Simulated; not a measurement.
# Settings and their price: bare YIn3 nanowire along [111] (31 atoms)

The cell holds 31 atoms: 24 In and 7 Y. Its edges and angles: a = 21.758 Å, b = 21.390 Å, c = 7.967 Å, α = 90.0°, β = 90.0°, γ = 90.0°. It derives from YIn3 (Cu3Au-type). Round section of size parameter 5.53 Å cut from Cu3Au-type YIn3 (cell 4.6, 4.6, 4.6, 90, 90, 90) along [111], 1 period, 12 Å of vacuum; not relaxed, displaced by a Gaussian of 0.02 Å. Vacuum lies along a and b. The structure repeats along c.

Geometry: as built.

Reference run: Kohn-Sham DFT, PBE, PAW (set soft_2), plane waves, cutoff 420 eV, k-mesh 1×1×3, cold smearing of 0.15 eV.

- r.m.s. force component: 0.2367 eV/Å
- spacing of highest filled and lowest empty level: 0.1331 eV
- SCF cycles: 10
- time: 4.8 min on 4 threads of Arm Neoverse N1, shared host

**Question.** The same geometry is run again with each of these changes. How far do the results move, and how long does each run take?
- Γ point alone
- accuracy high
- cutoff 300 eV
- functional LDA

Differences are against the plane-wave reference (Kohn-Sham DFT, PBE, PAW (set soft_2), plane waves), whose r.m.s. force component is 0.237 eV/Å. Energies are set beside the reference only for runs with its functional, potentials and electron count. Times are for 4 threads of Arm Neoverse N1, shared host. The reference's time includes ELF and grids, which some other runs skip.

```tsv
run	Δ force, r.m.s. (meV/Å)	share of r.m.s. force (%)	Δ energy (meV/atom)	cycles	time	host memory (GiB)
reference	-	-	-	10	4.8 min	5.1
Γ point alone	104	44.0	-4.55	11	2.1 min	3.0
accuracy high	0.002	8.0e-4	0	10	4.1 min	5.4
cutoff 300 eV	3.35	1.41	55.1	10	2.4 min	4.2
functional LDA	197	83.0	-	10	6.5 min	5.9
```

The change to functional LDA moves the forces by 197 meV/Å r.m.s. (83 %). Among numerical settings the force difference runs from 0.002 meV/Å (accuracy high) to 104 meV/Å (Γ point alone). The electron count is odd and the run has no spin polarisation.

[Logs are printed without paths, hosts, clocks, repeated set-up lines and the standing remarks that a program may print on its own settings, such as how far it seeks lower states.]

[Hosts, paths, dates, database ids (printed as entryN), source tags and the programs' standing remarks are cut or masked in the printed files.]
